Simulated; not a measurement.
# Trilayer T-PtS2: surface electronic structure, part 2 of 3

Aim: the bands that angle-resolved photoemission would see on trilayer T-PtS2, and the vacuum level.

DFT, PBEsol, plane-wave PAW, default files, scalar-relativistic (the session's first sound run).

So far, gap on the k-mesh (eV): step 2 (relaxation) 0.452.

## 3. Layer-resolved bands, DOS and potential

The main run: bands along the zone's path, each state's share in the top and middle regions, the DOS and the planar potential.

Input file input.yaml:

```yaml
crystal:
  lattice:
    - [3.5432000002, 0.0, 0.0]
    - [-1.7716000001, 3.0685012108, 0.0]
    - [0.0, 0.0, 27.3652152]
  atoms:
    - { symbol: S, position: [0.3333333333, 0.6666666667, 0.7080845017] }
    - { symbol: Pt, position: [0.0, 0.0, 0.6633491024] }
    - { symbol: S, position: [0.6666666667, 0.3333333333, 0.6199132794] }
    - { symbol: S, position: [0.3333333333, 0.6666666667, 0.5437266135] }
    - { symbol: Pt, position: [0.0, 0.0, 0.5] }
    - { symbol: S, position: [0.6666666667, 0.3333333333, 0.4562733865] }
    - { symbol: S, position: [0.3333333333, 0.6666666667, 0.3800867206] }
    - { symbol: Pt, position: [0.0, 0.0, 0.3366508976] }
    - { symbol: S, position: [0.6666666667, 0.3333333333, 0.2919154983] }
kpoints:
  mp_grid: { grid: [12, 12, 1] }
scf:
  occupations: { method: fermi_dirac, width: 0.02 }
  n_extra_bands: 10
hamiltonian:
  xc: pbesol
  pseudopotentials: { kind: paw }
output:
  forces: true
  write_potential: true
  volumetric_format: []
  efg: { contact_densities: true }
  dos:
    projected: true
    de: 0.05
    e_range: [-30, 12]
    method: { smearing: { sigma: 0.12, scheme: gaussian } }
  eigenstates:
    kpoints:
      - [0.33333333, 0.33333333, 0.0]
      - [0.31666667, 0.31666667, 0.0]
      - [0.3, 0.3, 0.0]
      - [0.28333333, 0.28333333, 0.0]
      - [0.26666667, 0.26666667, 0.0]
      - [0.25, 0.25, 0.0]
      # [... 40 more points ...]
      - [0.36666667, 0.26666667, 0.0]
      - [0.35, 0.3, 0.0]
    e_range: [-8.0, 6.0]
    unfold:
      supercell_matrix: [[1, 0, 0], [0, 1, 0], [0, 0, 1]]
      layers:
        axis: 3
        edges: [0.145745, 0.41818, 0.41828, 0.58172, 0.58182, 0.854254]
```

Launch:

```sh
dft run input.yaml --threads 4 --pin off --max-ram 10240MiB --backend cpu --events-out ev --progress --plain --runs-dir out
```

Numbers of over 12 decimals in the logs are rounded to 6 here.

The program printed:

```text
[...]
Pt: output.efg is read without spin–orbit coupling, which moves field gradients at and beside such atoms by some per cent and up to a factor of two; PAW files take it under magnetization.noncollinear and magnetization.spin_orbit
[...]
Crystal: 9 atoms, lattice volume = 297.523 Å³
Basis set: ecut = 420 eV, 5785 PW (Γ), exchange–correlation on 48×48×384 points (8 copies of the dense FFT grid, shifted against one another)
Bands: 55, of which v1, the nominal top of the filled ones, is band 45 counted from 1 (44 counted from 0)
Symmetry: 12 space group operations
[...]
k-points: 19 of 144
[...]
SCF iter   1: F=—  HF=-42464.527239 eV  |F-HF|=—  |Δ(HF+E_count)|=         —  Δρ=3.50e-3  dr2=7.55e-2  ethr=1.77e-3  ⟨swp⟩=10.1  Hψ=5193  notcnv=0
[...]
SCF iter   9: F=-42464.516776 eV  HF=-42464.516776 eV  |F-HF|=1.53e-8  |Δ(HF+E_count)|=   9.16e-8  Δρ=5.17e-6  dr2=9.22e-8  ethr=1.11e-10  ⟨swp⟩=18.7  Hψ=9557  notcnv=0
SCF 1 converged in 9 iterations: F = -42464.516776 eV  dr2 = 9.22e-8
[...]
NSCF: frozen V_eff on 48 k-points
SCF converged after 9 iterations
Free energy (F): -42464.516776 eV
[...]
Internal energy: -42464.516775 eV  (E = F + TS)
E sigma→0 (E₀):  -42464.516775 eV
Entropy (-TS):   -0.000001 eV (-0.000 meV/atom)
Fermi energy:    4.081517 eV
[...]
--- Forces (eV/Å), atoms counted from 1 ---
  atom   1  S      0.00000000    -0.00000000     0.05803305
  atom   2  Pt     0.00000000     0.00000000     0.11495448
  atom   3  S      0.00000000     0.00000000     0.03585822
  atom   4  S      0.00000000    -0.00000000     0.06420252
  atom   5  Pt     0.00000000    -0.00000000     0.00000000
  atom   6  S     -0.00000000     0.00000000    -0.06420252
  atom   7  S      0.00000000    -0.00000000    -0.03585822
  atom   8  Pt    -0.00000000    -0.00000000    -0.11495448
  atom   9  S     -0.00000000     0.00000000    -0.05803305
  max |Σ_I F_I| component: 2.78e-17 eV/Å
--- PAW observables at the nuclei: V_zz in 10²¹ V/m², potentials from the cell's mean, atoms counted from 1 ---
  atom   1  S  V_zz =    -6.367579   η = 0.0000   by run symmetry: allowed
            electrostatic potential = -1628.849825 V   contact ρ = 19704.589341 e/Å³
  atom   2  Pt V_zz =    +9.129168   η = 0.0000   by run symmetry: allowed
            electrostatic potential = -16104.246503 V   contact ρ = 12069422.670754 e/Å³
  atom   3  S  V_zz =    -4.303281   η = 0.0000   by run symmetry: allowed
            electrostatic potential = -1628.497319 V   contact ρ = 19705.897485 e/Å³
  atom   4  S  V_zz =    -4.079639   η = 0.0000   by run symmetry: allowed
            electrostatic potential = -1628.511722 V   contact ρ = 19705.950576 e/Å³
  atom   5  Pt V_zz =    +9.625675   η = 0.0000   by run symmetry: allowed
            electrostatic potential = -16104.210043 V   contact ρ = 12069427.845966 e/Å³
  atom   6  S  V_zz =    -4.079639   η = 0.0000   by run symmetry: allowed
            electrostatic potential = -1628.511722 V   contact ρ = 19705.950576 e/Å³
  atom   7  S  V_zz =    -4.303281   η = 0.0000   by run symmetry: allowed
            electrostatic potential = -1628.497319 V   contact ρ = 19705.897485 e/Å³
  atom   8  Pt V_zz =    +9.129168   η = 0.0000   by run symmetry: allowed
            electrostatic potential = -16104.246503 V   contact ρ = 12069422.670754 e/Å³
  atom   9  S  V_zz =    -6.367579   η = 0.0000   by run symmetry: allowed
            electrostatic potential = -1628.849825 V   contact ρ = 19704.589341 e/Å³
--- Band table (eV; the first three rows and the last of 19) ---
  k-point 0: bands = [... 41 lower, 2.4485, 2.4485, 3.0199, 3.8986, 5.3161, 5.3161, 5.9014, 5.9014, ... 6 higher]
  k-point 1: bands = [... 41 lower, 2.4950, 2.5193, 3.4650, 3.8391, 5.1038, 5.1591, 5.4773, 5.7928, ... 6 higher]
  k-point 2: bands = [... 41 lower, 2.5411, 2.5434, 3.1225, 3.7074, 4.8909, 4.8940, 5.0711, 5.3556, ... 6 higher]
  k-point 18: bands = [... 41 lower, 1.8068, 1.8068, 2.1179, 2.1179, 4.3922, 4.3922, 5.1456, 5.1456, ... 6 higher]
```

Wall time 17 s (4 threads of Intel Xeon 6975P-C (Granite Rapids), shared host); peak memory 1 GiB.

This step gave:

```yaml
free_energy: -42464.5168 eV
fermi_energy: 4.082 eV
gap_on_the_k_mesh: 0.4123 eV
zero_of_energy: valence-band maximum
share_of_occupied_states_in_no_projected_shell: 0.0113 of the occupied states in the window
ionisation_potential_upper_face: 5.206 eV
upper_vacuum_level_less_the_lowest_empty_level_kohn_sham_affinity: 4.859 eV
ionisation_potential_lower_face: 5.206 eV
gap_on_the_path: 0.347 eV
```

A(k,E), total over k along the path and E. Zero: valence-band maximum.

Ten even steps from '0' (0.1 eV⁻¹) to '9' (11.5 eV⁻¹), each cell a mean:
```
000000000011111000100111000000
000000000001110000000000000000
000000000000000000000000000000
000000000001210000000011000000
222111110223332111222222222122
111221134333223322212222222211
122234322220002333222222223221
221111111000000001111000000122
000000000121111110000000000000
000001122101111111110000000000
001111233332223333211100000000
322223554445754455542101122223
543244222224343212355211223355
122332101332123320024654323221
225654333000000023333479976422
442000000013431000012454443344
531122224675456654444322234345
456544454100000133322222233444
001344432111111112222211123200
123344321110001112333333432331
643234456544444566654333233346
455443323456665432222100001245
```
Columns: k along the path (Å⁻¹) from 0 to 2.80; rows upwards: E (eV) from -7.52 to 4.53.

A(k,E), top over k along the path and E. Zero: valence-band maximum.

Values in eV⁻¹, 12 rows by 16 columns, each cell a mean:
```
0.04 0.03 0.03 0.03 0.04 0.33 0.66 0.53 0.13 0.16 0.21 0.32 0.35 0.10 0.04 0.04
0.04 0.03 0.03 0.03 0.03 0.07 0.24 0.13 0.05 0.04 0.05 0.08 0.10 0.06 0.04 0.04
0.53 0.56 0.51 0.51 0.69 1.10 1.37 1.26 0.78 0.76 0.84 1.02 1.28 0.97 0.60 0.54
1.01 1.15 1.32 1.18 1.07 0.80 0.44 0.60 1.09 0.96 0.87 0.84 0.58 0.92 1.23 1.04
0.41 0.24 0.13 0.30 0.38 0.48 0.31 0.39 0.39 0.29 0.24 0.06 0.05 0.05 0.10 0.37
0.16 0.42 0.66 0.98 1.33 1.01 0.88 0.97 1.22 1.04 0.49 0.26 0.11 0.09 0.19 0.14
1.67 1.07 1.28 1.61 1.37 1.58 2.28 1.93 1.40 1.75 1.87 0.81 0.56 1.05 1.37 1.69
0.80 1.72 1.72 1.07 0.96 0.87 0.46 0.66 0.97 0.89 1.15 2.30 2.75 1.82 1.14 0.79
1.42 0.78 0.34 0.31 0.36 1.42 1.75 1.66 0.94 0.68 1.11 1.55 1.66 1.89 1.58 1.45
1.83 1.82 1.61 1.66 1.74 0.59 0.20 0.30 1.10 1.30 1.00 1.15 1.13 1.43 1.76 1.79
0.97 1.31 1.60 1.48 0.82 0.63 0.47 0.56 0.69 1.26 1.62 1.20 1.14 1.05 1.07 0.96
1.85 1.48 1.41 1.47 1.87 2.06 2.24 2.14 2.00 1.61 1.30 0.79 0.38 0.51 1.14 1.82
```
Columns: k along the path (Å⁻¹) from 0 to 2.80; rows upwards: E (eV) from -7.52 to 4.53.

A(k,E), middle over k along the path and E. Zero: valence-band maximum.

Values in eV⁻¹, 12 rows by 16 columns, each cell a mean:
```
0.06 0.04 0.03 0.03 0.04 0.38 0.40 0.49 0.18 0.24 0.20 0.22 0.30 0.09 0.04 0.06
0.05 0.04 0.04 0.04 0.04 0.07 0.36 0.16 0.06 0.05 0.06 0.09 0.11 0.06 0.06 0.05
0.90 0.92 0.87 0.85 0.93 0.87 0.86 0.85 0.66 0.85 0.88 0.83 0.84 0.84 0.84 0.90
0.61 0.80 0.97 0.75 0.81 0.99 0.91 0.97 1.25 0.89 0.75 0.97 0.95 0.99 0.93 0.64
0.39 0.23 0.13 0.36 0.45 0.78 0.51 0.65 0.55 0.32 0.29 0.08 0.05 0.06 0.12 0.36
0.14 0.38 0.46 0.81 0.93 0.53 0.81 0.69 0.70 0.73 0.51 0.39 0.17 0.11 0.25 0.12
1.50 0.85 1.21 1.50 1.63 1.46 1.76 1.52 1.58 1.85 1.49 0.58 0.65 0.90 0.90 1.50
0.96 1.66 1.66 1.06 0.96 1.16 0.81 1.06 1.04 0.78 1.21 2.00 1.74 1.36 1.39 0.97
1.29 1.02 0.62 0.61 0.34 1.01 1.69 1.43 0.61 0.68 1.07 1.86 2.63 2.41 1.77 1.33
1.89 1.74 1.34 1.42 1.78 1.00 0.29 0.56 1.46 1.46 1.34 0.99 0.60 0.97 1.42 1.83
0.52 1.02 1.52 1.44 0.78 0.58 0.47 0.53 0.67 1.07 0.94 0.82 1.11 1.24 1.15 0.55
2.26 1.79 1.68 1.67 1.85 1.99 2.05 2.03 1.93 1.67 1.62 1.25 0.80 0.74 1.01 2.14
```
Columns: k along the path (Å⁻¹) from 0 to 2.80; rows upwards: E (eV) from -7.52 to 4.53.

Peaks of A(k,E) at the labelled points: for each region the eleven nearest the zero at most, each over 6 % of that point's highest, and the highest may be left out; weight and spread sum the levels within three half widths or 0.3 eV, so near peaks share levels. Peaks of the spectral function, the first 40 of 98 rows:

| point | weight on | E (eV) | A (1/eV) | weight near the peak | rms spread of levels (eV) |
| --- | --- | --- | --- | --- | --- |
| K | total | -4.72 | 14.78 | 7 | 0.133 |
| K | total | -4.06 | 5.396 | 3 | 0.109 |
| K | total | -3.82 | 8.785 | 3 | 0.109 |
| K | total | -3.46 | 4.657 | 1 | 0 |
| K | total | -2.82 | 4.609 | 1 | 0 |
| K | total | -2.4 | 8.817 | 2 | 0 |
| K | total | -2.1 | 9.05 | 2 | 0 |
| K | total | -1.78 | 8.651 | 2 | 0 |
| K | total | 0.5 | 8.006 | 2 | 0 |
| K | total | 1.24 | 8.128 | 2 | 0 |
| K | total | 2.08 | 8.039 | 2 | 0 |
| K | top | -4.74 | 5.602 | 2.268 | 0.116 |
| K | top | -3.82 | 4.116 | 1.101 | 0.07 |
| K | top | -3.46 | 1.755 | 0.376 | 0 |
| K | top | -2.82 | 1.283 | 0.274 | 0 |
| K | top | -2.4 | 1.983 | 0.413 | 0 |
| K | top | -2.1 | 3.737 | 0.862 | 0 |
| K | top | -1.78 | 3.15 | 0.726 | 0 |
| K | top | 0.5 | 2.694 | 0.672 | 0 |
| K | top | 1.24 | 3.32 | 0.822 | 0 |
| K | top | 2.08 | 2.093 | 0.517 | 0 |
| K | middle | -4.7 | 4.062 | 2.463 | 0.158 |
| K | middle | -4.54 | 2.877 | 1.369 | 0.088 |
| K | middle | -4.06 | 3.3 | 0.798 | 0.037 |
| K | middle | -3.46 | 1.146 | 0.248 | 0 |
| K | middle | -2.82 | 2.043 | 0.452 | 0 |
| K | middle | -2.4 | 4.849 | 1.173 | 0 |
| K | middle | -2.1 | 1.574 | 0.276 | 0 |
| K | middle | -1.78 | 2.35 | 0.548 | 0 |
| K | middle | 0.5 | 2.618 | 0.657 | 0 |
| K | middle | 1.24 | 1.487 | 0.356 | 0 |
| K | middle | 2.08 | 3.852 | 0.965 | 0 |
| Γ | total | -2.92 | 4.37 | 1 | 0 |
| Γ | total | -2.5 | 4.737 | 1 | 0 |
| Γ | total | -2.02 | 16.31 | 4 | 0.011 |
| Γ | total | -1.64 | 9.859 | 4 | 0.099 |
| Γ | total | -1.46 | 9.566 | 4 | 0.099 |
| Γ | total | -0.88 | 4.385 | 1 | 0 |
| Γ | total | 0 | 4.146 | 1 | 0 |
| Γ | total | 1.42 | 8.178 | 2 | 0 |

The DOS has structure finer than the step of the table below, so its rows give means over 1 eV, whole bins alone (the curve runs from -17.9 to 4.31 eV). Peaks (eV: height): total -13.4: 10.4, -6.5: 11.4, -4.8: 13.4, -3.4: 15.8; S 3p -2.0: 6.17, -1.6: 6.63, 1.1: 5.41, 1.9: 5.06; Pt 5d -6.5: 6.07, -4.7: 7.74, -3.4: 10.8, 1.0: 2.86; S 3s -13.7: 7.22, -13.4: 8.83; Pt 6s -15.1: 0.642, -14.7: 0.579, -7.5: 0.564, -3.4: 0.644.

* holds the states left over by the projection beside any projected weight of its own. Table of DOS by E, zero at the valence-band maximum; means over each step; values in states/eV/cell:

| E (eV) | total | S 3p | Pt 5d | S 3s | Pt 6s | Pt 6p* |
| --- | --- | --- | --- | --- | --- | --- |
| -17 | 0 | 0 | 0 | 0 | 0 | 0 |
| -16 | 0.500 | 0.0165 | 0.00403 | 0.306 | 0.172 | 5.9e-4 |
| -15 | 2.02 | 0.124 | 0.0541 | 1.37 | 0.465 | 0.00529 |
| -14 | 5.53 | 0.224 | 0.582 | 4.40 | 0.296 | 0.0156 |
| -13 | 3.92 | 0.0942 | 0.438 | 3.34 | 0.0254 | 0.0110 |
| -12 | 0.0285 | 5.8e-4 | 7.5e-4 | 0.0269 | 6.9e-6 | 8.3e-5 |
| -11 | 0 | 0 | 0 | 0 | 0 | 0 |
| -10 | 0 | 0 | 0 | 0 | 0 | 0 |
| -9 | 0.00129 | 7.4e-4 | 3.4e-4 | 2.3e-5 | 1.7e-4 | 8.7e-6 |
| -8 | 2.67 | 1.51 | 0.816 | 0.0619 | 0.259 | 0.0223 |
| -7 | 9.14 | 4.33 | 4.31 | 0.157 | 0.260 | 0.0864 |
| -6 | 6.59 | 2.99 | 2.92 | 0.349 | 0.237 | 0.0890 |
| -5 | 9.28 | 3.43 | 5.11 | 0.416 | 0.192 | 0.136 |
| -4 | 5.64 | 1.63 | 3.73 | 0.0993 | 0.0980 | 0.0817 |
| -3 | 8.65 | 3.39 | 4.59 | 0.268 | 0.256 | 0.144 |
| -2 | 8.27 | 5.34 | 2.55 | 0.150 | 0.0531 | 0.181 |
| -1 | 3.30 | 2.45 | 0.676 | 0.0593 | 0.0181 | 0.0941 |
| 0 | 1.03 | 0.648 | 0.276 | 0.0691 | 0.00569 | 0.0324 |
| 1 | 6.20 | 3.61 | 1.99 | 0.291 | 0.0359 | 0.272 |
| 2 | 5.17 | 3.42 | 1.41 | 0.108 | 0.0250 | 0.203 |
| 3 | 0.0575 | 0.0377 | 0.0150 | 8.9e-5 | 6.8e-6 | 0.00472 |

Sums over each group's atoms; a table of it gives point samples, which can step over narrow peaks. The DOS of the group by E, zero at the valence-band maximum; 7 of 14 lines; values in states/eV:

| E (eV) | middle: S 3p | other layers: S 3p | middle: Pt 5d | layer 2: Pt 5d | other layers: Pt 5d | layer 1: S 3p | layer 3: S 3p |
| --- | --- | --- | --- | --- | --- | --- | --- |
| -17 | 0 | 0 | 0 | 0 | 0 | 0 | 0 |
| -16 | 0.00540 | 0.00288 | 0.00196 | 6.0e-4 | 6.0e-4 | 0.00176 | 0.00112 |
| -15 | 0.0577 | 0.0407 | 0.0203 | 0.0130 | 0.0130 | 0.0161 | 0.0246 |
| -14 | 0.0781 | 0.0654 | 0.236 | 0.157 | 0.157 | 0.0210 | 0.0444 |
| -13 | 0.0327 | 0.00914 | 0.0846 | 0.0802 | 0.0802 | 0.00125 | 0.00789 |
| -12 | 0 | 0 | 0 | 0 | 0 | 0 | 0 |
| -11 | 0 | 0 | 0 | 0 | 0 | 0 | 0 |
| -10 | 0 | 0 | 0 | 0 | 0 | 0 | 0 |
| -9 | 0 | 0 | 0 | 0 | 0 | 0 | 0 |
| -8 | 0.496 | 0.246 | 0.233 | 0.121 | 0.121 | 0.0805 | 0.166 |
| -7 | 1.69 | 1.22 | 1.80 | 1.31 | 1.31 | 0.443 | 0.772 |
| -6 | 0.959 | 1.00 | 0.868 | 0.789 | 0.789 | 0.482 | 0.521 |
| -5 | 0.940 | 1.29 | 1.53 | 1.77 | 1.77 | 0.789 | 0.500 |
| -4 | 0.502 | 0.376 | 0.556 | 0.474 | 0.474 | 0.172 | 0.205 |
| -3 | 1.09 | 1.03 | 0.892 | 0.860 | 0.860 | 0.543 | 0.484 |
| -2 | 2.01 | 1.79 | 1.09 | 0.876 | 0.876 | 0.967 | 0.818 |
| -1 | 0.598 | 0.470 | 0.156 | 0.140 | 0.140 | 0.284 | 0.186 |
| 0 | 0.168 | 0.0889 | 0.0127 | 0.0115 | 0.0115 | 0.0343 | 0.0546 |
| 1 | 1.57 | 1.53 | 0.841 | 0.818 | 0.818 | 0.816 | 0.715 |
| 2 | 2.03 | 1.27 | 0.830 | 0.504 | 0.504 | 0.524 | 0.750 |
| 3 | 0 | 0 | 0 | 0 | 0 | 0 | 0 |
| 4 | 0.00523 | 0.00234 | 0.00134 | 6.2e-4 | 6.2e-4 | 0.00119 | 0.00115 |

This run's widths, added to any smearing of the DOS itself: Gaussian 0.45 eV, Lorentzian 0.05 eV plus 0.08 an eV of depth. The intensity by binding energy, zero at the valence-band maximum; values in % of the maximum within 13 eV:

| binding energy (eV) | 21.2 eV | 150 eV | 600 eV | 1486.7 eV | 5950 eV |
| --- | --- | --- | --- | --- | --- |
| -1 | 1.18 | 1.64 | 1.36 | 1.15 | 1.09 |
| 0 | 4.36 | 8.91 | 5.31 | 3.51 | 2.98 |
| 1 | 21.8 | 43.0 | 25.1 | 16.9 | 14.3 |
| 2 | 61.4 | 97.7 | 67.5 | 51.7 | 46.6 |
| 3 | 72.1 | 76.8 | 75.1 | 69.1 | 67.4 |
| 4 | 60.2 | 51.2 | 60.6 | 59.7 | 59.2 |
| 5 | 80.2 | 80.7 | 83.7 | 78.7 | 77.2 |
| 6 | 58.0 | 69.3 | 62.6 | 55.5 | 53.6 |
| 7 | 65.7 | 75.6 | 69.1 | 61.5 | 59.2 |
| 8 | 21.7 | 30.4 | 24.4 | 20.1 | 19.2 |
| 9 | 4.70 | 7.22 | 6.06 | 5.02 | 4.83 |
| 10 | 2.08 | 4.58 | 3.84 | 3.06 | 2.96 |
| 11 | 1.23 | 5.41 | 4.41 | 3.29 | 3.19 |
| 12 | - | 11.6 | 9.20 | 6.51 | 6.29 |
| 13 | - | 40.9 | 32.1 | 22.3 | 21.5 |
| 14 | - | 49.4 | 39.3 | 27.3 | 26.7 |
| 15 | - | 24.3 | 19.1 | 13.0 | 13.2 |
| 16 | - | 10.0 | 7.88 | 5.38 | 5.56 |
| 17 | - | 4.00 | 3.18 | 2.21 | 2.25 |

Maxima picked by a test of local sharpness, so broad peaks and shoulders can be missing; peaks within 0.45 eV of a curve's cut are left out. Valence peaks, by row:

| photon energy (eV) | binding energy (eV) | height (% of the maximum within 13 eV) | main shell | its share (%) |
| --- | --- | --- | --- | --- |
| 21.2 | 6.667 | 73.96 | Pt 5d | 78.24 |
| 21.2 | 4.767 | 87.35 | Pt 5d | 83.82 |
| 21.2 | 3.417 | 100 | Pt 5d | 87.17 |
| 21.2 | 2.267 | 62.79 | Pt 5d | 67.2 |
| 150 | 13.57 | 55.87 | S 3s | 90.74 |
| 150 | 6.667 | 82.09 | S 3p | 70.65 |
| 150 | 4.817 | 83.3 | S 3p | 62.15 |
| 150 | 3.317 | 82.58 | S 3p | 58.79 |
| 150 | 1.717 | 100 | S 3p | 86.18 |
| 600 | 13.62 | 44.12 | S 3s | 83.13 |
| 600 | 6.667 | 77.11 | Pt 5d | 68.26 |
| 600 | 4.767 | 90.15 | Pt 5d | 73.95 |
| 600 | 3.417 | 100 | Pt 5d | 79.35 |
| 600 | 2.167 | 68.27 | Pt 5d | 55.01 |
| 1487 | 13.62 | 30.68 | S 3s | 74.71 |
| 1487 | 6.617 | 69.69 | Pt 5d | 87.74 |
| 1487 | 4.767 | 86.34 | Pt 5d | 89.85 |
| 1487 | 3.417 | 100 | Pt 5d | 92.33 |
| 5950 | 13.62 | 29.73 | S 3s | 72.23 |
| 5950 | 6.617 | 67.37 | Pt 5d | 93.56 |
| 5950 | 4.717 | 85.07 | Pt 5d | 94.28 |
| 5950 | 3.417 | 100 | Pt 5d | 95.26 |

From the valence-band maximum. Planar mean, electrostatic potential against z:

| z (Å) | planar mean, electrostatic potential (eV) |
| --- | --- |
| 0 | 5.21 |
| 1 | 5.21 |
| 2 | 5.21 |
| 3 | 5.21 |
| 4 | 5.21 |
| 5 | 5.20 |
| 6 | 5.11 |
| 7 | 3.22 |
| 8 | -6.93 |
| 9 | -14.3 |
| 10 | -9.68 |
| 11 | -1.75 |
| 12 | -3.31 |
| 13 | -10.6 |
| 14 | -13.8 |
| 15 | -6.57 |
| 16 | 1.71 |
| 17 | -7.35 |
| 18 | -14.8 |
| 19 | -8.78 |
| 20 | -0.898 |
| 21 | 4.93 |
| 22 | 5.19 |
| 23 | 5.21 |
| 24 | 5.21 |
| 25 | 5.21 |
| 26 | 5.21 |
| 27 | 5.21 |

Shapes are the site's partial DOS without matrix elements, which overweights lines from ligand s bands. Table of intensity by emission energy less the core level's binding energy, zero at the valence-band maximum; read off at these points; values in % of the unpolarised maximum:

| emission energy less the core level's binding energy (eV) | S K-beta | S K-beta, E along x | S K-beta, E along y | S K-beta, E along z | S L2,3 | Pt L-beta5 |
| --- | --- | --- | --- | --- | --- | --- |
| -17.0 | 1.11 | 0.995 | 0.995 | 1.34 | 7.63 | 9.30 |
| -16.0 | 1.83 | 1.54 | 1.54 | 2.41 | 19.7 | 11.4 |
| -15.0 | 3.10 | 2.51 | 2.51 | 4.29 | 47.6 | 14.0 |
| -14.0 | 4.11 | 3.18 | 3.18 | 5.95 | 92.4 | 16.7 |
| -13.0 | 3.63 | 2.86 | 2.86 | 5.16 | 75.4 | 19.6 |
| -12.0 | 3.06 | 2.85 | 2.85 | 3.46 | 22.4 | 22.9 |
| -11.0 | 3.73 | 3.84 | 3.84 | 3.52 | 8.07 | 28.0 |
| -10.0 | 5.97 | 6.37 | 6.37 | 5.16 | 4.30 | 35.8 |
| -9.0 | 13.1 | 14.3 | 14.3 | 10.8 | 3.02 | 47.4 |
| -8.0 | 39.2 | 43.0 | 43.0 | 31.6 | 3.89 | 62.4 |
| -7.0 | 71.8 | 81.7 | 81.7 | 51.8 | 6.30 | 78.3 |
| -6.7 | 74.8 | 85.5 | 85.5 | 53.2 | 7.35 | 82.6 |
| -6.6 | 74.9 | 85.6 | 85.6 | 53.7 | 7.78 | 84.0 |
| -6.0 | 70.8 | 77.1 | 77.1 | 58.1 | 10.4 | 91.2 |
| -5.0 | 68.1 | 68.9 | 68.9 | 66.3 | 11.9 | 98.8 |
| -4.0 | 59.1 | 61.6 | 61.6 | 54.2 | 6.32 | 99.2 |
| -3.0 | 77.5 | 72.3 | 72.3 | 88.0 | 8.04 | 91.2 |
| -2.0 | 99.8 | 84.6 | 84.6 | 130 | 5.25 | 76.5 |
| -1.0 | 61.7 | 50.1 | 50.1 | 84.9 | 2.66 | 59.2 |
| 0.0 | 19.4 | 14.6 | 14.6 | 28.9 | 1.14 | 43.7 |
| 1.0 | 6.11 | 5.14 | 5.14 | 8.05 | 0.389 | 31.9 |

Window up to 4.3 eV. Shell moments, by row:

| element | shell | occupied states an atom | centre of occupied part (eV) | rms width of occupied part (eV) | centre up to the window's top (eV) | rms width up to the window's top (eV) |
| --- | --- | --- | --- | --- | --- | --- |
| S | 3s | 1.837 | -12.54 | 3.374 | -12.01 | 4.241 |
| S | 3p | 4.315 | -4.393 | 2.569 | -3.1 | 3.328 |
| Pt | 6s | 0.7786 | -9.318 | 4.824 | -9.019 | 5.081 |
| Pt | 6p* | 0.2928 | -4.169 | 2.737 | -1.709 | 3.703 |
| Pt | 5d | 8.615 | -4.984 | 2.505 | -4.204 | 3.14 |

Recipe: projected DOS times atomic cross section and asymmetry factor (unpolarised light, 54.7° from the beam), occupied states only, Fermi edge at 300 K, a Lorentzian width of 0.05 eV growing by 0.08 eV per eV of binding energy, and a resolution of 0.45 eV. Each atom is damped by exp[−depth/(λ cos θ)], θ = 0° from the normal, λ from the universal curve. Curves are cut 10 eV under the photon energy, above any shell that the free atom's threshold puts out of reach, or at the lower edge of the window: 11.2 eV at 21.2 eV, 17.9 eV at 150 eV, 17.9 eV at 600 eV, 17.9 eV at 1486.7 eV and 17.9 eV at 5950 eV. A star in tables and legends marks shells that hold the states left over by the projection (1.1 % of the filled ones), a stand-in for orbitals that the files don't project on. Matrix elements of the solid and inelastic losses aren't modelled, nor non-dipole terms, which matter above 3 keV.

(Continued in part 3 of 3.)

[Logs are printed without paths, hosts, clocks, repeated set-up lines and the standing remarks that a program may print on its own settings, such as how far it seeks lower states.]

[Hosts, paths, dates, database ids (printed as entryN), source tags and the programs' standing remarks are cut or masked in the printed files.]

[Maps of the electrostatic potential energy from the program leave out the sawtooth potential of an applied field or a dipole correction, so their vacuum need not be flat; work functions include it.]
